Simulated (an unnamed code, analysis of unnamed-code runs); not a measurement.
# A hop of Li in Ge3N4 (P6_3/m), charge +1, part 3 of 5

How high is the barrier when Li changes place in Ge3N4 (P6_3/m)? The case: Li_i hop between interstitial places, charge +1, in a cell of 56 host atoms with 1 Li put in.

unnamed code; plane-wave PAW DFT, PBEsol; nudged elastic band between two relaxed defect structures at fixed charge in a uniform background; PAW set soft_1.

So far: The structure; Relaxation of the start point, charge +1; Relaxation of the end point, charge +1.

## (4) Nudged elastic band, charge +1

5 movable images are laid between the ends on a pair-potential path, which keeps atoms from colliding in the first guess. Each image feels the true force across the path and a spring force along it. The highest image is set to climb to the top of the path.

This step: plane-wave PAW DFT, PBEsol; nudged elastic band between two relaxed defect structures at fixed charge in a uniform background; PAW set soft_1.

qp1.neb/input.yaml

```yaml
crystal:
  lattice:
    - [8.05725114, -3.0e-08, 0.0]
    - [-4.02862554, 6.97778418, 0.0]
    - [0.0, 0.0, 12.33860571]
  atoms:
    - { symbol: Ge, position: [0.83145439, 0.23908807, 0.18657432] }
    - { symbol: Ge, position: [0.59247803, 0.8309838, 0.06242068] }
    - { symbol: Ge, position: [0.23754555, 0.40616654, 0.06240552] }
    - { symbol: Ge, position: [0.7617781, 0.59339924, 0.18661239] }
    - { symbol: Ge, position: [0.40761227, 0.1688752, 0.18654835] }
    - { symbol: Ge, position: [0.16816175, 0.76121832, 0.06245049] }
    - { symbol: "N", position: [0.66712515, 0.33426944, 0.1887001] }
    - { symbol: "N", position: [0.33254572, 0.66569283, 0.06398599] }
    - { symbol: "N", position: [0.66920829, 0.97484628, 0.18766082] }
    - { symbol: "N", position: [0.69435936, 0.66990312, 0.06227428] }
    - { symbol: "N", position: [0.97528422, 0.30626278, 0.06227371] }
    - { symbol: "N", position: [0.02444162, 0.69600322, 0.18768433] }
    - { symbol: "N", position: [0.33244231, 0.02506978, 0.06220937] }
    - { symbol: "N", position: [0.30285148, 0.32749237, 0.18765904] }
    - { symbol: Ge, position: [0.83246237, 0.24130159, 0.43634833] }
    - { symbol: Ge, position: [0.59209875, 0.83095426, 0.31161417] }
    - { symbol: Ge, position: [0.23732573, 0.40583699, 0.31164887] }
    - { symbol: Ge, position: [0.75987671, 0.59254607, 0.43633449] }
    - { symbol: Ge, position: [0.40901942, 0.16759349, 0.4362537] }
    - { symbol: Ge, position: [0.1683047, 0.76108414, 0.31162565] }
    - { symbol: "N", position: [0.66722188, 0.33457935, 0.44052562] }
    - { symbol: "N", position: [0.33236987, 0.66528991, 0.31602885] }
    - { symbol: "N", position: [0.68162017, 0.97497823, 0.43778903] }
    - { symbol: "N", position: [0.69067026, 0.66674002, 0.31226642] }
    - { symbol: "N", position: [0.97546542, 0.31004194, 0.31221268] }
    - { symbol: "N", position: [0.024861, 0.70991516, 0.43785437] }
    - { symbol: "N", position: [0.33600487, 0.02459998, 0.31207819] }
    - { symbol: "N", position: [0.28815045, 0.31253079, 0.43772584] }
    - { symbol: Ge, position: [0.83146053, 0.2387913, 0.6882615] }
    - { symbol: Ge, position: [0.59041688, 0.83239137, 0.56354172] }
    - { symbol: Ge, position: [0.24026169, 0.40740754, 0.56344546] }
    - { symbol: Ge, position: [0.76257521, 0.59423832, 0.68825537] }
    - { symbol: Ge, position: [0.40756356, 0.1689148, 0.68829069] }
    - { symbol: Ge, position: [0.16731724, 0.7580434, 0.56349508] }
    - { symbol: "N", position: [0.66735324, 0.33467484, 0.68360429] }
    - { symbol: "N", position: [0.33259766, 0.66514692, 0.55982599] }
    - { symbol: "N", position: [0.66305771, 0.9753722, 0.68781484] }
    - { symbol: "N", position: [0.71550153, 0.69114634, 0.56209447] }
    - { symbol: "N", position: [0.97486061, 0.2868806, 0.56208028] }
    - { symbol: "N", position: [0.02430915, 0.68922854, 0.68771957] }
    - { symbol: "N", position: [0.3149478, 0.02482447, 0.56210296] }
    - { symbol: "N", position: [0.3098553, 0.33384024, 0.68766653] }
    - { symbol: Ge, position: [0.83161197, 0.23871194, 0.93748056] }
    - { symbol: Ge, position: [0.59205575, 0.83105422, 0.8133896] }
    - { symbol: Ge, position: [0.23807318, 0.40659115, 0.81330708] }
    - { symbol: Ge, position: [0.76224585, 0.59382541, 0.93750813] }
    - { symbol: Ge, position: [0.40727071, 0.16895013, 0.93751643] }
    - { symbol: Ge, position: [0.16835286, 0.7607814, 0.81339474] }
    - { symbol: "N", position: [0.66722312, 0.33427382, 0.93575408] }
    - { symbol: "N", position: [0.33265615, 0.66566923, 0.81132227] }
    - { symbol: "N", position: [0.66716803, 0.97489389, 0.93769173] }
    - { symbol: "N", position: [0.69730788, 0.67286356, 0.81220337] }
    - { symbol: "N", position: [0.97530151, 0.3036389, 0.8121803] }
    - { symbol: "N", position: [0.02447345, 0.69353845, 0.93763565] }
    - { symbol: "N", position: [0.33024107, 0.02509036, 0.81223216] }
    - { symbol: "N", position: [0.30560397, 0.33021248, 0.93762467] }
    - { symbol: Li, position: [1.00007002, 0.99961465, 0.50494175] }
total_charge: 1
basis:
  ecutwfc: 420
  xc_grid: 2
hamiltonian:
  xc: pbesol
  pseudopotentials: { kind: paw, paw: { folder: soft_1 }, xc_functional: pbe }
kpoints:
  mp_grid: { grid: [1, 1, 1], shift: [0.25, 0.25, 0.25] }
scf:
  occupations: { method: fixed }
  max_iter: 120
output:
  forces: true
neb:
  images: 5
  f_tol: 0.04
  climbing: true
  initial_path: idpp
  max_iterations: 45
  order_check: false
  final_atoms:
    - { symbol: Ge, position: [0.83138006, 0.23881941, 0.1867318] }
    - { symbol: Ge, position: [0.5921123, 0.83095859, 0.06165145] }
    - { symbol: Ge, position: [0.23794811, 0.40638021, 0.06181929] }
    - { symbol: Ge, position: [0.76241877, 0.59413999, 0.18673972] }
    - { symbol: Ge, position: [0.40787894, 0.16905196, 0.18673386] }
    - { symbol: Ge, position: [0.16836956, 0.76088518, 0.0617374] }
    - { symbol: "N", position: [0.66750399, 0.33475193, 0.19109595] }
    - { symbol: "N", position: [0.33261813, 0.66557337, 0.06389786] }
    - { symbol: "N", position: [0.66390295, 0.97522334, 0.18718725] }
    - { symbol: "N", position: [0.69697592, 0.672504, 0.06278257] }
    - { symbol: "N", position: [0.97529088, 0.30381311, 0.06285341] }
    - { symbol: "N", position: [0.02431281, 0.69008589, 0.1873563] }
    - { symbol: "N", position: [0.33048836, 0.02513219, 0.06279822] }
    - { symbol: "N", position: [0.30895874, 0.33292482, 0.18744334] }
    - { symbol: Ge, position: [0.83245249, 0.24197432, 0.43862952] }
    - { symbol: Ge, position: [0.59030582, 0.8321521, 0.31133495] }
    - { symbol: Ge, position: [0.23968791, 0.4070729, 0.31153205] }
    - { symbol: Ge, position: [0.75917748, 0.59227549, 0.43862495] }
    - { symbol: Ge, position: [0.40906169, 0.16752597, 0.4386888] }
    - { symbol: Ge, position: [0.16733042, 0.75885763, 0.31151699] }
    - { symbol: "N", position: [0.66702845, 0.33459521, 0.43496895] }
    - { symbol: "N", position: [0.33222799, 0.66504701, 0.31574454] }
    - { symbol: "N", position: [0.68639431, 0.9748649, 0.43718902] }
    - { symbol: "N", position: [0.7110732, 0.68695698, 0.31286938] }
    - { symbol: "N", position: [0.97477379, 0.29013004, 0.31299326] }
    - { symbol: "N", position: [0.02478159, 0.71405005, 0.43717419] }
    - { symbol: "N", position: [0.31989133, 0.02490131, 0.31288313] }
    - { symbol: "N", position: [0.28387386, 0.30844119, 0.43729857] }
    - { symbol: Ge, position: [0.83143444, 0.23916092, 0.6885314] }
    - { symbol: Ge, position: [0.59221755, 0.83097181, 0.56342036] }
    - { symbol: Ge, position: [0.23720283, 0.40578664, 0.56344038] }
    - { symbol: Ge, position: [0.76165776, 0.59330436, 0.68846376] }
    - { symbol: Ge, position: [0.40774188, 0.16896376, 0.68854068] }
    - { symbol: Ge, position: [0.16830497, 0.76137995, 0.56340584] }
    - { symbol: "N", position: [0.66712007, 0.33426484, 0.68649353] }
    - { symbol: "N", position: [0.33233414, 0.66534931, 0.55862836] }
    - { symbol: "N", position: [0.66967111, 0.97477106, 0.68735218] }
    - { symbol: "N", position: [0.68928113, 0.66549432, 0.56287968] }
    - { symbol: "N", position: [0.97545723, 0.31101291, 0.56291119] }
    - { symbol: "N", position: [0.02446444, 0.69650883, 0.68728749] }
    - { symbol: "N", position: [0.33716926, 0.02463775, 0.56298176] }
    - { symbol: "N", position: [0.3022385, 0.32692776, 0.68733687] }
    - { symbol: Ge, position: [0.83156496, 0.23865781, 0.93758999] }
    - { symbol: Ge, position: [0.59249122, 0.83090835, 0.81262453] }
    - { symbol: Ge, position: [0.2374814, 0.40607076, 0.81269256] }
    - { symbol: Ge, position: [0.76224503, 0.59377297, 0.93754953] }
    - { symbol: Ge, position: [0.4072944, 0.16896943, 0.93756286] }
    - { symbol: Ge, position: [0.16815856, 0.76128007, 0.81261661] }
    - { symbol: "N", position: [0.66721947, 0.33424691, 0.93915721] }
    - { symbol: "N", position: [0.33250743, 0.66562537, 0.81077211] }
    - { symbol: "N", position: [0.66714966, 0.97478865, 0.93733756] }
    - { symbol: "N", position: [0.69417255, 0.66971974, 0.81279446] }
    - { symbol: "N", position: [0.97526507, 0.30633574, 0.81282159] }
    - { symbol: "N", position: [0.0245118, 0.6936172, 0.93739593] }
    - { symbol: "N", position: [0.33259652, 0.02510081, 0.81282359] }
    - { symbol: "N", position: [0.30548696, 0.3300863, 0.93742276] }
    - { symbol: Li, position: [0.99629448, 0.99898352, 0.38112594] }
```

Run with:

```bash
dft run input.yaml --threads 4 --pin off --max-ram 8478MiB --backend cpu --events-out ev --progress --plain --runs-dir out
```

Numbers of over 12 decimals in the logs are rounded to 6 here.

The program printed:

```text
[...]
Warning: neb: disabling space-group detection — the band's intermediate images generally break the endpoint symmetry, so the full k-mesh is solved, and no spatial operation symmetrises the density, except that a semilocal band can use its path's symmetry [...]
[...]
parallel-image band execution: 4 concurrent image workers
NEB image 0
Crystal: 57 atoms, lattice volume = 693.698 Å³
Basis set: ecut = 420 eV, 13655 PW (Γ), exchange–correlation on 108×108×180 points (8 copies of the dense FFT grid, shifted against one another)
Bands: 306, of which v1, the nominal top of the filled ones, is band 249 counted from 1 (248 counted from 0)
Symmetry: 1 space group operations
k-points: 1
[...]
SCF iter   1: F=—  HF=-114444.530138 eV  |F-HF|=—  |Δ(HF+E_count)|=         —  Δρ=1.18e-1  dr2=8.80e1  ethr=3.10e-3  ⟨swp⟩=5.0  Hψ=930  notcnv=0  defer=52
[...]
SCF iter  12: F=-114418.559402 eV  HF=-114418.559402 eV  |F-HF|=1.82e-9  |Δ(HF+E_count)|=   1.73e-7  Δρ=1.95e-6  dr2=2.77e-8  ethr=2.01e-11  ⟨swp⟩=4.0  Hψ=903  notcnv=0
SCF 1 converged in 12 iterations: F = -114418.559402 eV  dr2 = 2.77e-8
[...]
NSCF: frozen V_eff on 1 k-points
NEB image 6
SCF iter   1: F=—  HF=-114444.532177 eV  |F-HF|=—  |Δ(HF+E_count)|=         —  Δρ=1.18e-1  dr2=8.80e1  ethr=3.10e-3  ⟨swp⟩=5.0  Hψ=930  notcnv=0  defer=52
[...]
SCF iter  12: F=-114418.559693 eV  HF=-114418.559693 eV  |F-HF|=2.59e-9  |Δ(HF+E_count)|=   1.77e-7  Δρ=1.97e-6  dr2=2.84e-8  ethr=2.01e-11  ⟨swp⟩=4.0  Hψ=907  notcnv=0
SCF 2 converged in 12 iterations: F = -114418.559693 eV  dr2 = 2.84e-8
[...]
NEB end point (image 0): max|allowed force component| = 1.372e-2 eV/Å (the criterion of neb.relax_end_points is 1.000e-2)
NEB end point (image 6): max|allowed force component| = 1.758e-2 eV/Å (the criterion of neb.relax_end_points is 1.000e-2)
NEB image 1
SCF iter   1: F=—  HF=-114444.515648 eV  |F-HF|=—  |Δ(HF+E_count)|=         —  Δρ=1.18e-1  dr2=8.80e1  ethr=3.10e-3  ⟨swp⟩=5.0  Hψ=929  notcnv=0  defer=53
[...]
SCF iter  12: F=-114418.542320 eV  HF=-114418.542320 eV  |F-HF|=2.81e-9  |Δ(HF+E_count)|=   1.63e-7  Δρ=2.02e-6  dr2=2.91e-8  ethr=2.01e-11  ⟨swp⟩=4.0  Hψ=905  notcnv=0
SCF 3 converged in 12 iterations: F = -114418.542320 eV  dr2 = 2.91e-8
NEB image 2
SCF iter   1: F=—  HF=-114444.497998 eV  |F-HF|=—  |Δ(HF+E_count)|=         —  Δρ=1.18e-1  dr2=8.81e1  ethr=3.10e-3  ⟨swp⟩=5.0  Hψ=929  notcnv=0  defer=53
[...]
SCF iter  12: F=-114418.511414 eV  HF=-114418.511414 eV  |F-HF|=5.50e-9  |Δ(HF+E_count)|=   1.63e-7  Δρ=2.06e-6  dr2=3.04e-8  ethr=2.01e-11  ⟨swp⟩=4.0  Hψ=906  notcnv=0
SCF 4 converged in 12 iterations: F = -114418.511414 eV  dr2 = 3.04e-8
NEB image 3
SCF iter   1: F=—  HF=-114444.491671 eV  |F-HF|=—  |Δ(HF+E_count)|=         —  Δρ=1.18e-1  dr2=8.81e1  ethr=3.10e-3  ⟨swp⟩=5.0  Hψ=929  notcnv=0  defer=53
[...]
SCF iter  12: F=-114418.495641 eV  HF=-114418.495641 eV  |F-HF|=6.68e-9  |Δ(HF+E_count)|=   1.63e-7  Δρ=2.07e-6  dr2=3.04e-8  ethr=2.01e-11  ⟨swp⟩=4.0  Hψ=906  notcnv=0
SCF 5 converged in 12 iterations: F = -114418.495641 eV  dr2 = 3.04e-8
NEB image 4
SCF iter   1: F=—  HF=-114444.502886 eV  |F-HF|=—  |Δ(HF+E_count)|=         —  Δρ=1.18e-1  dr2=8.81e1  ethr=3.10e-3  ⟨swp⟩=5.0  Hψ=929  notcnv=0  defer=53
[...]
SCF iter  12: F=-114418.509856 eV  HF=-114418.509856 eV  |F-HF|=6.61e-9  |Δ(HF+E_count)|=   1.64e-7  Δρ=2.08e-6  dr2=3.09e-8  ethr=2.01e-11  ⟨swp⟩=4.0  Hψ=906  notcnv=0
SCF 6 converged in 12 iterations: F = -114418.509856 eV  dr2 = 3.09e-8
NEB image 5
SCF iter   1: F=—  HF=-114444.522517 eV  |F-HF|=—  |Δ(HF+E_count)|=         —  Δρ=1.18e-1  dr2=8.80e1  ethr=3.10e-3  ⟨swp⟩=5.0  Hψ=930  notcnv=0  defer=52
[...]
SCF iter  12: F=-114418.541861 eV  HF=-114418.541861 eV  |F-HF|=2.66e-9  |Δ(HF+E_count)|=   1.59e-7  Δρ=2.02e-6  dr2=2.94e-8  ethr=2.01e-11  ⟨swp⟩=4.0  Hψ=907  notcnv=0
SCF 7 converged in 12 iterations: F = -114418.541861 eV  dr2 = 2.94e-8
NEB iter   1: max|band force component| = 4.964e-1 eV/Å  barrier→ = 0.0638 eV  barrier← = 0.0641 eV  CI = image 3  Δτ_max = 0.1127 Å  (84 SCF iters)
[...]
NEB iter   2: max|band force component| = 1.183e-1 eV/Å  barrier→ = 0.0270 eV  barrier← = 0.0273 eV  CI = image 3  Δτ_max = 0.0386 Å  (38 SCF iters)
[...]
NEB iter   3: max|band force component| = 8.697e-2 eV/Å  barrier→ = 0.0166 eV  barrier← = 0.0169 eV  CI = image 3  Δτ_max = 0.0497 Å  (35 SCF iters)
[...]
NEB iter   4: max|band force component| = 6.548e-2 eV/Å  barrier→ = 0.0094 eV  barrier← = 0.0097 eV  CI = image 3  Δτ_max = 0.0117 Å  (38 SCF iters)
[...]
NEB iter   5: max|band force component| = 1.793e-2 eV/Å  barrier→ = 0.0086 eV  barrier← = 0.0088 eV  CI = image 3  Δτ_max = 0.0000 Å  (30 SCF iters)
SCF converged after 6 iterations
Free energy (F): -114418.550846 eV
[...]
Internal energy: -114418.550846 eV  (E = F + TS)
E sigma→0 (E₀):  -114418.550846 eV
Fermi energy:    8.706325 eV
[...]
--- Forces (eV/Å), atoms counted from 1 ---
  atom   1  Ge    -0.00147099    -0.00634886     0.00450563
  atom   2  Ge    -0.00037719     0.00316129    -0.00202348
  [... 12 atoms left out ...]
  atom  15  Ge    -0.00976910     0.00086742    -0.00158506
  [... 3 atoms left out ...]
  atom  19  Ge    -0.01085100    -0.00018247    -0.00118059
  [... 3 atoms left out ...]
  atom  23  N     -0.00058803     0.00250351     0.00029028
  [... 1 atom left out ...]
  atom  25  N      0.00192882    -0.00271528    -0.00075685
  atom  26  N      0.01605323     0.00421871    -0.00014861
  [... 1 atom left out ...]
  atom  28  N      0.00814960    -0.00373937     0.00038062
  [... 9 atoms left out ...]
  atom  38  N      0.00501715    -0.00400525     0.00586585
  atom  39  N      0.00442297    -0.00387917     0.00122785
  [... 1 atom left out ...]
  atom  41  N     -0.00223989    -0.00515457    -0.00189813
  [... 15 atoms left out ...]
  atom  57  Li     0.00110819    -0.00403723     0.00062899
  max |Σ_I F_I| component: 2.21e-4 eV/Å
--- Band table (eV) ---
[...]
this run last wrote the band of iteration 5 to <dir>
--- NEB band (7 images, 5 band iterations, 225 SCF iterations) ---
  forward barrier  = 0.008556 eV
  backward barrier = 0.008847 eV
  climbing image's point = of an order that was not read
  energies are F+E_penalty+E_count in eV, relative to image 0
  image     s (Å)  Δ vs image 0  max|band force component| (eV/Å)
      0    0.0000      0.000000                                 —
      1    0.2902      0.001163                          1.399e-2
      2    0.5804      0.005536                          1.793e-2
  *   3    0.8707      0.008556                          1.605e-2
      4    1.1306      0.006756                          1.464e-2
      5    1.3904      0.002337                          1.219e-2
      6    1.6502     -0.000291                                 —
  climbing-image geometry (image 3):
  cell:  # Å, volume = 693.6981 Å³
    - [8.05725114, -3.0e-8, 0.0]
    - [-4.02862554, 6.97778418, 0.0]
    - [0.0, 0.0, 12.33860571]
  atoms:
    - { symbol: Ge, position: [0.831514, 0.239358, 0.186615] }
    - { symbol: Ge, position: [0.592535, 0.831039, 0.062140] }
    - { symbol: Ge, position: [0.237683, 0.406193, 0.062184] }
    - { symbol: Ge, position: [0.761696, 0.593367, 0.186651] }
    - { symbol: Ge, position: [0.407936, 0.168890, 0.186646] }
    - { symbol: Ge, position: [0.168239, 0.761230, 0.062197] }
    - { symbol: N, position: [0.667208, 0.334372, 0.189308] }
    - { symbol: N, position: [0.332640, 0.665708, 0.064472] }
    - { symbol: N, position: [0.668202, 0.975049, 0.187634] }
    - { symbol: N, position: [0.695293, 0.670836, 0.062523] }
    - { symbol: N, position: [0.975375, 0.305466, 0.062553] }
    - { symbol: N, position: [0.024373, 0.694770, 0.187670] }
    - { symbol: N, position: [0.331851, 0.025116, 0.062498] }
    - { symbol: N, position: [0.304348, 0.328705, 0.187704] }
    - { symbol: Ge, position: [0.832993, 0.242993, 0.437502] }
    - { symbol: Ge, position: [0.592068, 0.831320, 0.311469] }
    - { symbol: Ge, position: [0.237876, 0.405928, 0.311580] }
    - { symbol: Ge, position: [0.757700, 0.590829, 0.437503] }
    - { symbol: Ge, position: [0.410075, 0.167013, 0.437519] }
    - { symbol: Ge, position: [0.167841, 0.760535, 0.311600] }
    - { symbol: N, position: [0.666984, 0.334170, 0.437672] }
    - { symbol: N, position: [0.332403, 0.665296, 0.316920] }
    - { symbol: N, position: [0.693554, 0.974986, 0.437590] }
    - { symbol: N, position: [0.694005, 0.670059, 0.312545] }
    - { symbol: N, position: [0.975556, 0.307370, 0.312571] }
    - { symbol: N, position: [0.024508, 0.721485, 0.437595] }
    - { symbol: N, position: [0.333193, 0.024558, 0.312494] }
    - { symbol: N, position: [0.276903, 0.301306, 0.437601] }
    - { symbol: Ge, position: [0.831516, 0.239345, 0.688495] }
    - { symbol: Ge, position: [0.591968, 0.831387, 0.563683] }
    - { symbol: Ge, position: [0.238018, 0.406021, 0.563612] }
    - { symbol: Ge, position: [0.761735, 0.593413, 0.688460] }
    - { symbol: Ge, position: [0.407947, 0.168892, 0.688502] }
    - { symbol: Ge, position: [0.167800, 0.760389, 0.563592] }
    - { symbol: N, position: [0.667225, 0.334397, 0.685750] }
    - { symbol: N, position: [0.332405, 0.665289, 0.558282] }
    - { symbol: N, position: [0.668016, 0.975073, 0.687521] }
    - { symbol: N, position: [0.694885, 0.670928, 0.562550] }
    - { symbol: N, position: [0.975528, 0.306541, 0.562542] }
    - { symbol: N, position: [0.024378, 0.694550, 0.687481] }
    - { symbol: N, position: [0.332529, 0.024567, 0.562613] }
    - { symbol: N, position: [0.304581, 0.328913, 0.687461] }
    - { symbol: Ge, position: [0.831616, 0.238787, 0.937555] }
    - { symbol: Ge, position: [0.592518, 0.831041, 0.813024] }
    - { symbol: Ge, position: [0.237704, 0.406202, 0.813015] }
    - { symbol: Ge, position: [0.762235, 0.593767, 0.937559] }
    - { symbol: Ge, position: [0.407443, 0.169064, 0.937577] }
    - { symbol: Ge, position: [0.168245, 0.761208, 0.813013] }
    - { symbol: N, position: [0.667295, 0.334307, 0.937506] }
    - { symbol: N, position: [0.332632, 0.665697, 0.810698] }
    - { symbol: N, position: [0.667266, 0.974845, 0.937574] }
    - { symbol: N, position: [0.695377, 0.670923, 0.812594] }
    - { symbol: N, position: [0.975388, 0.305388, 0.812581] }
    - { symbol: N, position: [0.024557, 0.693631, 0.937574] }
    - { symbol: N, position: [0.331808, 0.025111, 0.812631] }
    - { symbol: N, position: [0.305613, 0.330222, 0.937583] }
    - { symbol: Li, position: [0.998934, 0.998985, 0.440209] }
```

Wall time 8 min (4 threads of Intel Xeon Platinum 8259CL at 2.50GHz (Skylake/Cascade Lake), shared host); peak memory 4.6 GiB.

The path, image by image:

| image | path (Å) | energy (eV) | Li57: x, y, z (Å) |
| --- | --- | --- | --- |
| 0 | 0.000 | 0.0000 | 4.031, 6.975, 6.230 |
| 1 | 0.290 | 0.0012 | 4.040, 6.968, 5.973 |
| 2 | 0.580 | 0.0055 | 4.027, 6.970, 5.707 |
| 3 | 0.871 | 0.0086 | 4.024, 6.971, 5.432 |
| 4 | 1.131 | 0.0068 | 4.024, 6.970, 5.183 |
| 5 | 1.390 | 0.0023 | 4.030, 6.968, 4.941 |
| 6 | 1.650 | -0.0003 | 4.003, 6.971, 4.703 |

Numbers from this step:

- free energy: -114418.5508 eV
- barrier forward: 0.008556 eV
- barrier backward: 0.008847 eV
- end less start: -2.91e-4 eV
- hop length: 1.528 Å

Track of the atom that was set to move:

```
image  x (Å)  y (Å)  z (Å)  nearest neighbour  distance (Å)
    0  4.031  6.975   6.23                  N         2.497
    1   4.04  6.968  5.973                  N         2.442
    2  4.027   6.97  5.707                  N         2.373
    3  4.024  6.971  5.432                  N         2.344
    4  4.024   6.97  5.183                  N         2.358
    5   4.03  6.968  4.941                  N         2.409
    6  4.003  6.971  4.703                  N         2.503
```

The band met its tolerance of 0.04 eV/Å after 5 iterations, with image 3 on top (the start counts as 0). Li57, which moves farthest between the ends, has 6 N at 2.50 to 2.61 Å nearest at the start and 3 N at 2.34 to 2.37 Å at the top.

(Part 3 of 5 ends here.)

[Logs are printed without paths, hosts, clocks, repeated set-up lines and the standing remarks that a program may print on its own settings, such as how far it seeks lower states.]

[Hosts, paths, dates, database ids (printed as entryN), source tags and the programs' standing remarks are cut or masked in the printed files.]
